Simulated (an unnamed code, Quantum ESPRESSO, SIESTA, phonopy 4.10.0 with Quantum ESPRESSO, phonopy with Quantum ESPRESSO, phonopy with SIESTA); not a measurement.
# Li3ClO (Pm-3m): converging finite-displacement phonons

Wanted: convergence of finite-displacement phonons of Li3ClO (Pm-3m).

Method: DFT LDA, scalar-relativistic, plane waves, JTH PAW pseudopotentials (first level), in Quantum ESPRESSO 7.5.

**1. The starting structure**

Symmetry: Pm-3m, No. 221, cubic system. Conventional cell: a = 3.908 Å, b = 3.908 Å, c = 3.908 Å, α = 90.00°, β = 90.00°, γ = 90.00°. Nearest to Li lie 2 O at 1.95 Å and 8 Li at 2.76 Å and 4 Cl at 2.76 Å. Nearest to Cl lie 12 Li at 2.76 Å. Nearest to O lie 6 Li at 1.95 Å. Farther neighbours and most contacts between anions are not listed.

**2. A probe with smearing**

A cheap run with smearing and empty bands tells whether the crystal has a gap, which sets the smearing width and the k meshes later on.

This step: DFT LDA, scalar-relativistic, plane waves, PAW; PAW set soft_1 (unnamed code).

Contents of input.yaml:

```yaml
crystal:
  lattice:
    - [3.908337, 0.0, 0.0]
    - [0.0, 3.908337, 0.0]
    - [0.0, 0.0, 3.908337]
  atoms:
    - { symbol: Li, position: [0.0, 0.5, 0.5] }
    - { symbol: Li, position: [0.5, 0.0, 0.5] }
    - { symbol: Li, position: [0.5, 0.5, 0.0] }
    - { symbol: Cl, position: [0.0, 0.0, 0.0] }
    - { symbol: O, position: [0.5, 0.5, 0.5] }
kpoints:
  mp_grid: { grid: [6, 6, 6] }
hamiltonian:
  xc: lda
  pseudopotentials: { kind: paw, paw: { folder: soft_1 }, xc_functional: pbe }
scf:
  occupations: { method: gaussian, width: 0.1 }
output:
  forces: true
  stress: true
  eigenvalues: true
```

The run is started by

```
$ dft run input.yaml --threads 2 --pin off --max-ram 5120MiB --backend cpu --events-out ev --progress --plain --runs-dir out
```

Numbers of over 12 decimals in the logs are rounded to 6 here.

Log:

```text
Engine: dft, x86_64-unknown-linux-gnu
Pseudopotentials: kind: paw
Pseudopotential: Li, paw, valence charge 3, recommended cutoff 420 eV (normal), soft_1/Li.paw
Pseudopotential: Cl, paw, valence charge 7, recommended cutoff 420 eV (normal), soft_1/Cl.paw
Pseudopotential: O, paw, valence charge 6, recommended cutoff 420 eV (normal), soft_1/O.paw
Functional definition: SPW92
  exchange = slater_x
  correlation = pw_c
Crystal: 5 atoms, lattice volume = 59.700 Å³
Basis set: ecut = 420 eV, 1189 PW (Γ)
Bands: 16, of which v1, the nominal top of the filled ones, is band 11 counted from 1 (10 counted from 0)
Symmetry: 48 space group operations
Space group: Pm-3m (ITA 221), of the structure as read, at distance tolerance 3.9e-5 Å
k-points: 20 of 216
Non-local potential: Li, projectors of the file, l = 0: 3, l = 1: 2, l = 2: 1
Non-local potential: Cl, projectors of the file, l = 0: 2, l = 1: 2, l = 2: 1
[...]
--- Forces (eV/Å), atoms counted from 1 ---
  atom   1  Li     0.00000000     0.00000000    -0.00000000
  atom   2  Li    -0.00000000    -0.00000000    -0.00000000
  atom   3  Li     0.00000000     0.00000000    -0.00000000
  atom   4  Cl     0.00000000    -0.00000000     0.00000000
  atom   5  O      0.00000000    -0.00000000     0.00000000
  max |Σ_I F_I| component: 3.65e-29 eV/Å
--- Stress (GPa, compression-positive) ---
       -5.490739       0.000000       0.000000
        0.000000      -5.490739      -0.000000
        0.000000       0.000000      -5.490739
  P = ⅓ Tr σ = -5.4907 GPa (-54.907 kbar)
--- Band table (eV; the first three rows and the last of 20) ---
  k-point 0: bands = [... 7 lower, -0.2931, 2.1299, 2.1299, 2.1299, 7.2228, 9.5032, 9.5032, 14.0656, ... 1 higher]
  k-point 1: bands = [... 7 lower, -0.1717, 1.9441, 2.0198, 2.0198, 7.6678, 9.3551, 10.0809, 12.8006, ... 1 higher]
  k-point 2: bands = [... 7 lower, 0.1311, 1.7116, 1.7334, 1.7334, 8.4808, 9.0900, 11.2893, 11.7170, ... 1 higher]
  k-point 19: bands = [... 7 lower, -0.8883, 1.9211, 1.9211, 1.9211, 11.1104, 11.1104, 11.1104, 11.2595, ... 1 higher]
[key lines of the parts left out:]
SCF converged after 8 iterations
Free energy (F): -2211.181049 eV
Fermi energy:    4.935187 eV
```

Wall time 1.9 s (2 threads of Intel Xeon at 2.50GHz (Skylake/Cascade Lake), shared host); peak memory 0.31 GiB.

Numbers from this step:

```
pressure          : -5.491 GPa
gap on the k-mesh : 4.579 eV
volume per atom   : 11.94 Å³
```

A gap of 4.6 eV opens on this mesh, so the crystal is taken as an insulator; the start stands at -5.5 GPa.

**3. Relaxing the cell, Quantum ESPRESSO LDA**

A level has its own equilibrium cell, which is sought here; levels that aren't relaxed below take the first one's cell. Plane waves with JTH PAW potentials: the basis doesn't move with the atoms and converges with the cutoff.

This step: DFT LDA, scalar-relativistic, plane waves, JTH PAW pseudopotentials (Quantum ESPRESSO 7.5).

Contents of relax.py:

```python
import os
import numpy as np
from ase.io import read, write
from ase.calculators.espresso import Espresso, EspressoProfile
from ase.constraints import FixSymmetry
from ase.optimize import BFGS
from ase.filters import FrechetCellFilter

def calculator(label):
    return Espresso(profile=EspressoProfile(command='mpirun -n 2 pw.x -nk 2', pseudo_dir=os.path.abspath('pseudo')), directory=label,
                    pseudopotentials={'Li': 'Li.upf', 'Cl': 'Cl.upf', 'O': 'O.upf'}, kpts=(6, 6, 6),
                    input_data=dict(ecutwfc=68.0, ecutrho=340.0, occupations='smearing', smearing='gaussian', degauss=0.002, conv_thr=1e-10,
                                    mixing_beta=0.7, electron_maxstep=200, tprnfor=True, tstress=True))

atoms = read('POSCAR')
atoms.set_constraint(FixSymmetry(atoms, symprec=1e-3))
atoms.calc = calculator('relax')
opt = BFGS(FrechetCellFilter(atoms), trajectory='relax.traj')
if not opt.run(fmax=0.002, steps=80):
    raise RuntimeError('relaxation not converged')
print('cell', atoms.cell.cellpar().round(4), 'volume per atom', round(atoms.get_volume() / len(atoms), 4))
```

Contents of POSCAR:

```
Li Cl O 
 1.0000000000000000
     3.9083370000000000    0.0000000000000000    0.0000000000000000
     0.0000000000000000    3.9083370000000000    0.0000000000000000
     0.0000000000000000    0.0000000000000000    3.9083370000000000
 Li  Cl  O  
   3   1   1
Direct
  0.0000000000000000  0.5000000000000000  0.5000000000000000
  0.5000000000000000  0.0000000000000000  0.5000000000000000
  0.5000000000000000  0.5000000000000000  0.0000000000000000
  0.0000000000000000  0.0000000000000000  0.0000000000000000
  0.5000000000000000  0.5000000000000000  0.5000000000000000
```

The run is started by

```
$ python relax.py
```

Log:

```text
[clock times left out]
Step          Energy          fmax
BFGS:    0    -2209.364430        0.383711
BFGS:    1    -2209.370557        0.372343
BFGS:    2    -2209.459444        0.047602
BFGS:    3    -2209.461066        0.004966
BFGS:    4    -2209.461052        0.000020
cell [ 3.7803  3.7803  3.7803 90.     90.     90.    ] volume per atom 10.8042
```

Hardware: 2 MPI ranks.

The steps of the relaxation:

```
step  energy less that of the first step (eV)  volume (Å³)
   1                                   0.0000        59.70
   2                                  -0.0061        59.50
   3                                  -0.0950        53.43
   4                                  -0.0966        54.08
   5                                  -0.0966        54.02
```

```
conventional cell, symmetrised  before  after  change
                         a (Å)   3.908  3.780  -3.3 %
                         b (Å)   3.908  3.780  -3.3 %
                         c (Å)   3.908  3.780  -3.3 %
              volume (Å³/atom)   11.94  10.80  -9.5 %
```

The relaxed structure:

```
Li Cl O
1.0
     3.78025    0.00000    0.00000
     0.00000    3.78025    0.00000
     0.00000    0.00000    3.78025
Li Cl O
3 1 1
Cartesian
  0.0000 1.8901 1.8901
  1.8901 0.0000 1.8901
  1.8901 1.8901 0.0000
  0.0000 0.0000 0.0000
  1.8901 1.8901 1.8901
```

Worked out from the results:

| Item | Value |
| --- | --- |
| volume per atom | 10.80 Å³ |

The cutoff is raised for this step, since the stress converges more slowly than the forces and a low one would shrink the cell.

**4. Forces on displaced atoms, Quantum ESPRESSO LDA (own cell)**

At the zone centre all cells move alike, so single atoms of the unit cell are moved, by 0.02 Å along the few directions that symmetry leaves unlike. A plane-wave run of another program serves as the yardstick of the series.

Contents of forces.py:

```python
import os
import numpy as np
from ase.io import read, write
from ase.calculators.espresso import Espresso, EspressoProfile
from glob import glob

def calculator(label):
    return Espresso(profile=EspressoProfile(command='mpirun -n 2 pw.x -nk 2', pseudo_dir=os.path.abspath('pseudo')), directory=label,
                    pseudopotentials={'Li': 'Li.upf', 'Cl': 'Cl.upf', 'O': 'O.upf'}, kpts=(6, 6, 6),
                    input_data=dict(ecutwfc=50.0, ecutrho=250.0, occupations='smearing', smearing='gaussian', degauss=0.002, conv_thr=1e-10,
                                    mixing_beta=0.7, electron_maxstep=200, tprnfor=True, tstress=False))

forces = []
for name in sorted(glob('POSCAR-*')):
    atoms = read(name, format='vasp')
    atoms.calc = calculator(name.replace('POSCAR', 'disp'))
    forces.append(atoms.get_forces())
    print(name, 'energy', round(atoms.get_potential_energy(), 6), 'eV  largest force', round(float(abs(forces[-1]).max()), 5), 'eV/A', flush=True)
np.save('forces.npy', np.array(forces))
```

Contents of POSCAR:

```
Li Cl O 
 1.0000000000000000
     3.7802535999999978    0.0000000000000000    0.0000000000000000
     0.0000000000000000    3.7802535999999978    0.0000000000000000
     0.0000000000000000    0.0000000000000000    3.7802535999999978
 Li  Cl  O  
   3   1   1
Direct
  0.0000000000000000  0.4999999999999999  0.4999999999999999
  0.4999999999999999  0.0000000000000000  0.4999999999999999
  0.4999999999999999  0.4999999999999999  0.0000000000000000
  0.0000000000000000  0.0000000000000000  0.0000000000000000
  0.4999999999999999  0.4999999999999999  0.4999999999999999
```

Contents of displace.py:

```python
import phonopy
from phonopy.interface.calculator import read_crystal_structure, write_supercells_with_displacements

cell, info = read_crystal_structure('POSCAR', interface_mode='vasp')
ph = phonopy.Phonopy(cell, supercell_matrix=[1, 1, 1], primitive_matrix='P')
ph.generate_displacements(distance=0.02)
write_supercells_with_displacements('vasp', ph.supercell, ph.supercells_with_displacements)
ph.save('phonopy_disp.yaml')
print(len(ph.supercells_with_displacements), 'displaced supercells of', len(ph.supercell), 'atoms')
```

The run is started by

```
$ python displace.py
$ python forces.py
```

Log:

```text
POSCAR-001 energy -2209.422869 eV  largest force 0.10423 eV/A
POSCAR-002 energy -2209.423322 eV  largest force 0.04735 eV/A
POSCAR-003 energy -2209.422011 eV  largest force 0.17545 eV/A
```

The largest force components lie between 0.047 and 0.18 eV/Å. The forces are taken at 50 Ry, well under the cutoff of the relaxation, so they carry a larger basis error.

**5. From forces to phonons, Quantum ESPRESSO LDA (own cell)**

Forces over shifts give the constants, symmetry fills in the rest, and the drift of the forces is removed so that the acoustic modes vanish at Γ.

Contents of phonons.py:

```python
import numpy as np
import phonopy

ph = phonopy.load('phonopy_disp.yaml', produce_fc=False, is_nac=False)
f = np.load('forces.npy')
ph.forces = f - f.mean(axis=1, keepdims=True)
ph.produce_force_constants()
ph.symmetrize_force_constants()
ph.run_qpoints([[0, 0, 0]])
print('THz', np.round(ph.qpoints.frequencies[0], 3))
ph.set_irreps([0, 0, 0], degeneracy_tolerance=0.05)
ph.show_irreps()
```

The run is started by

```
$ python phonons.py
```

Log:

```text
THz [-0.     0.     0.     4.724  4.724  4.724  6.648  6.648  6.648 11.224
 11.224 11.224 18.103 18.103 18.103]

-------------------------------
  Irreducible representations
-------------------------------
q-point: [0. 0. 0.]
Point group: m-3m
Point group at q-point: m-3m

Original rotation matrices:

     1         2         3         4         5         6
 --------  --------  --------  --------  --------  --------
  1  0  0  -1  0  0   0 -1  0   0  1  0  -1  0  0   1  0  0
  0  1  0   0 -1  0   1  0  0  -1  0  0   0 -1  0   0  1  0
  0  0  1   0  0 -1   0  0  1   0  0 -1   0  0  1   0  0 -1

     7         8         9        10        11        12
 --------  --------  --------  --------  --------  --------
  0  1  0   0 -1  0   1  0  0  -1  0  0   0 -1  0   0  1  0
 -1  0  0   1  0  0   0 -1  0   0  1  0  -1  0  0   1  0  0
  0  0  1   0  0 -1   0  0 -1   0  0  1   0  0 -1   0  0  1

    13        14        15        16        17        18
 --------  --------  --------  --------  --------  --------
 -1  0  0   1  0  0   0  1  0   0 -1  0   0  0  1   0  0 -1
  0  1  0   0 -1  0   1  0  0  -1  0  0   1  0  0  -1  0  0
  0  0 -1   0  0  1   0  0 -1   0  0  1   0  1  0   0 -1  0

    19        20        21        22        23        24
 --------  --------  --------  --------  --------  --------
  0  0  1   0  0 -1   0  0  1   0  0 -1   0  0  1   0  0 -1
  0 -1  0   0  1  0  -1  0  0   1  0  0   0  1  0   0 -1  0
  1  0  0  -1  0  0   0 -1  0   0  1  0  -1  0  0   1  0  0

    25        26        27        28        29        30
 --------  --------  --------  --------  --------  --------
  0  0 -1   0  0  1   0  0 -1   0  0  1   0  0 -1   0  0  1
  1  0  0  -1  0  0   0 -1  0   0  1  0  -1  0  0   1  0  0
  0 -1  0   0  1  0  -1  0  0   1  0  0   0  1  0   0 -1  0

    31        32        33        34        35        36
 --------  --------  --------  --------  --------  --------
  0  0 -1   0  0  1   0  1  0   0 -1  0   1  0  0  -1  0  0
[...]
37        38        39        40        41        42
 --------  --------  --------  --------  --------  --------
[...]
43        44        45        46        47        48
 --------  --------  --------  --------  --------  --------
[...]
Transformation matrix:

 1.000  0.000  0.000
 0.000  1.000  0.000
 0.000  0.000  1.000

Rotation matrices after transformation matrix:

     E         i        C4        S4       C4^2       sgh
 --------  --------  --------  --------  --------  --------
[...]
C4        S4       C4^2       sgh       C2        sgd
 --------  --------  --------  --------  --------  --------
[...]
C4^2       sgh       C2        sgd       C3        S6
 --------  --------  --------  --------  --------  --------
[...]
C2        sgd       C3        S6        C4        S4
 --------  --------  --------  --------  --------  --------
[...]
C3        S6        C2        sgd       C3        S6
 --------  --------  --------  --------  --------  --------
[...]
C4        S4        C3        S6        C4        S4
 --------  --------  --------  --------  --------  --------
[...]
0  1  0   0 -1  0   0  0  1   0  0 -1   0  0  1   0  0 -1
  1  0  0  -1  0  0   1  0  0  -1  0  0   0 -1  0   0  1  0

    C3        S6        C2        sgd       C3        S6
 --------  --------  --------  --------  --------  --------
  0 -1  0   0  1  0  -1  0  0   1  0  0   0 -1  0   0  1  0
  0  0  1   0  0 -1   0  0  1   0  0 -1   0  0 -1   0  0  1
 -1  0  0   1  0  0   0  1  0   0 -1  0   1  0  0  -1  0  0

    C2        sgd       C3        S6        C4        S4
 --------  --------  --------  --------  --------  --------
 -1  0  0   1  0  0   0  1  0   0 -1  0   1  0  0  -1  0  0
  0  0 -1   0  0  1   0  0 -1   0  0  1   0  0 -1   0  0  1
  0 -1  0   0  1  0  -1  0  0   1  0  0   0  1  0   0 -1  0

Character table:

  1 (  -0.000): T1u
    ( 3,   0.0) ( 3, 180.0) ( 1,   0.0) ( 1, 180.0) ( 1, 180.0) ( 1,   0.0)
    ( 1,   0.0) ( 1, 180.0) ( 1, 180.0) ( 1,   0.0) ( 1, 180.0) ( 1,   0.0)
    ( 1, 180.0) ( 1,   0.0) ( 1, 180.0) ( 1,   0.0) ( 0,   0.0) ( 0,   0.0)
    ( 1, 180.0) ( 1,   0.0) ( 0,   0.0) ( 0,   0.0) ( 1,   0.0) ( 1, 180.0)
    ( 0,   0.0) ( 0,   0.0) ( 1, 180.0) ( 1,   0.0) ( 0,   0.0) ( 0,   0.0)
    ( 1,   0.0) ( 1, 180.0) ( 0,   0.0) ( 0,   0.0) ( 1,   0.0) ( 1, 180.0)
    ( 0,   0.0) ( 0,   0.0) ( 1, 180.0) ( 1,   0.0) ( 0,   0.0) ( 0,   0.0)
    ( 1, 180.0) ( 1,   0.0) ( 0,   0.0) ( 0,   0.0) ( 1,   0.0) ( 1, 180.0)

  4 (   4.724): T1u
    ( 3,   0.0) ( 3, 180.0) ( 1,   0.0) ( 1, 180.0) ( 1, 180.0) ( 1,   0.0)
    ( 1,   0.0) ( 1, 180.0) ( 1, 180.0) ( 1,   0.0) ( 1, 180.0) ( 1,   0.0)
    ( 1, 180.0) ( 1,   0.0) ( 1, 180.0) ( 1,   0.0) ( 0,   0.0) ( 0,   0.0)
    ( 1, 180.0) ( 1,   0.0) ( 0,   0.0) ( 0,   0.0) ( 1,   0.0) ( 1, 180.0)
    ( 0,   0.0) ( 0,   0.0) ( 1, 180.0) ( 1,   0.0) ( 0,   0.0) ( 0,   0.0)
    ( 1,   0.0) ( 1, 180.0) ( 0,   0.0) ( 0,   0.0) ( 1,   0.0) ( 1, 180.0)
    ( 0,   0.0) ( 0,   0.0) ( 1, 180.0) ( 1,   0.0) ( 0,   0.0) ( 0,   0.0)
    ( 1, 180.0) ( 1,   0.0) ( 0,   0.0) ( 0,   0.0) ( 1,   0.0) ( 1, 180.0)

  7 (   6.648): T2u
[...]
10 (  11.224): T1u
[...]
13 (  18.103): T1u
    ( 3,   0.0) ( 3, 180.0) ( 1,   0.0) ( 1, 180.0) ( 1, 180.0) ( 1,   0.0)
    ( 1,   0.0) ( 1, 180.0) ( 1, 180.0) ( 1,   0.0) ( 1, 180.0) ( 1,   0.0)
    ( 1, 180.0) ( 1,   0.0) ( 1, 180.0) ( 1,   0.0) ( 0,   0.0) ( 0,   0.0)
    ( 1, 180.0) ( 1,   0.0) ( 0,   0.0) ( 0,   0.0) ( 1,   0.0) ( 1, 180.0)
    ( 0,   0.0) ( 0,   0.0) ( 1, 180.0) ( 1,   0.0) ( 0,   0.0) ( 0,   0.0)
    ( 1,   0.0) ( 1, 180.0) ( 0,   0.0) ( 0,   0.0) ( 1,   0.0) ( 1, 180.0)
    ( 0,   0.0) ( 0,   0.0) ( 1, 180.0) ( 1,   0.0) ( 0,   0.0) ( 0,   0.0)
    ( 1, 180.0) ( 1,   0.0) ( 0,   0.0) ( 0,   0.0) ( 1,   0.0) ( 1, 180.0)
```

Numbers from this step:

- highest optical zone-centre mode (no LO-TO term): 603.9 cm⁻¹
- lowest optical zone-centre mode: 157.6 cm⁻¹

No LO-TO term; unit eigenvectors of the mass-weighted matrix. The modes at Γ (shares of kinetic energy by element, %):

```
mode  frequency (cm⁻¹)  symmetry  Li %  Cl %  O %
   1               0.0       T1u    29    49   22
   2               0.0       T1u    29    49   22
   3               0.0       T1u    29    49   22
   4             157.6       T1u    45    47    7
   5             157.6       T1u    45    47    7
   6             157.6       T1u    45    47    7
   7             221.7       T2u   100     0    0
   8             221.7       T2u   100     0    0
   9             221.7       T2u   100     0    0
  10             374.4       T1u    47     4   49
  11             374.4       T1u    47     4   49
  12             374.4       T1u    47     4   49
  13             603.9       T1u    78     0   22
  14             603.9       T1u    78     0   22
  15             603.9       T1u    78     0   22
```

Displacements in mode 6 (157.6 cm⁻¹), the largest set to 1:
```
Li1 -0.01  0.66 -1.00
Li2 -0.01  0.41 -1.00
Li3 -0.01  0.66 -0.62
Cl4  0.01 -0.46  0.70
O5   0.00  0.27 -0.41
```

Displacements in mode 10 (374.4 cm⁻¹), the largest set to 1:
```
Li1  0.00 -0.98  0.68
Li2 -0.01  0.57  0.68
Li3 -0.01 -0.98 -0.40
Cl4  0.00 -0.18  0.13
O5   0.01  1.00 -0.70
```

The lowest optical mode at Γ lies at 158 cm⁻¹.

**6. Forces on displaced atoms, k mesh 8×8×8**

Forces are sums over the zone, so the k mesh is scanned at a fixed cell. Strictly confined atomic orbitals (TZP) keep the basis small; forces then carry an error of the basis and a ripple from the real-space grid.

This step: DFT LDA, numerical atomic orbitals (TZP), PseudoDojo norm-conserving pseudopotentials converted to PSML (SIESTA 5.4.2).

Contents of forces.py:

```python
import os
import numpy as np
from ase.io import read, write
from ase.units import Rydberg
from ase.calculators.siesta import Siesta
from ase.calculators.siesta.parameters import Species
from glob import glob

def calculator(label):
    return Siesta(label='siesta', directory=label, command='mpirun -n 2 siesta < PREFIX.fdf > PREFIX.out', xc='PW92', basis_set='TZP',
                  energy_shift=0.01 * Rydberg, mesh_cutoff=800 * Rydberg, spin='non-polarized', pseudo_path=os.path.abspath('pseudo'), symlink_pseudos=True,
                  species=[Species(symbol=e, basis_set='TZP', pseudopotential=e + '.psml') for e in ['Li', 'Cl', 'O']],
                  fdf_arguments={'kgrid.MonkhorstPack': ['8 0 0 0.0', '0 8 0 0.0', '0 0 8 0.0'], 'SCF.DM.Tolerance': 1e-6, 'MaxSCFIterations': 200, 'SCF.MustConverge': True,
                                 'ElectronicTemperature': '0.01 eV', 'SCF.Mixer.Weight': 0.2, 'SCF.Mixer.History': 8, 'Diag.ParallelOverK': True, 'PAO.Polarization.NonPerturbative': True,
                                 'Grid.CellSampling': ['0.5 0.5 0.0', '0.5 0.0 0.5', '0.0 0.5 0.5']})

forces = []
for name in sorted(glob('POSCAR-*')):
    atoms = read(name, format='vasp')
    atoms.calc = calculator(name.replace('POSCAR', 'disp'))
    forces.append(atoms.get_forces())
    print(name, 'energy', round(atoms.get_potential_energy(), 6), 'eV  largest force', round(float(abs(forces[-1]).max()), 5), 'eV/A', flush=True)
np.save('forces.npy', np.array(forces))
```

POSCAR is that of step 4.

displace.py is that of step 4.

The run is started by

```
$ python displace.py
$ python forces.py
```

Log:

```text
POSCAR-001 energy -1482.887362 eV  largest force 0.1041 eV/A
POSCAR-002 energy -1482.887814 eV  largest force 0.04758 eV/A
POSCAR-003 energy -1482.886499 eV  largest force 0.17703 eV/A
```

The largest force components lie between 0.048 and 0.18 eV/Å.

(Continued in part 2 of 3.)

[Host names and launcher messages were left out of these logs when they were recorded.]

[Logs are printed without paths, hosts, clocks, repeated set-up lines and the standing remarks that a program may print on its own settings, such as how far it seeks lower states.]

[Hosts, paths, dates, database ids (printed as entryN), source tags and the programs' standing remarks are cut or masked in the printed files.]
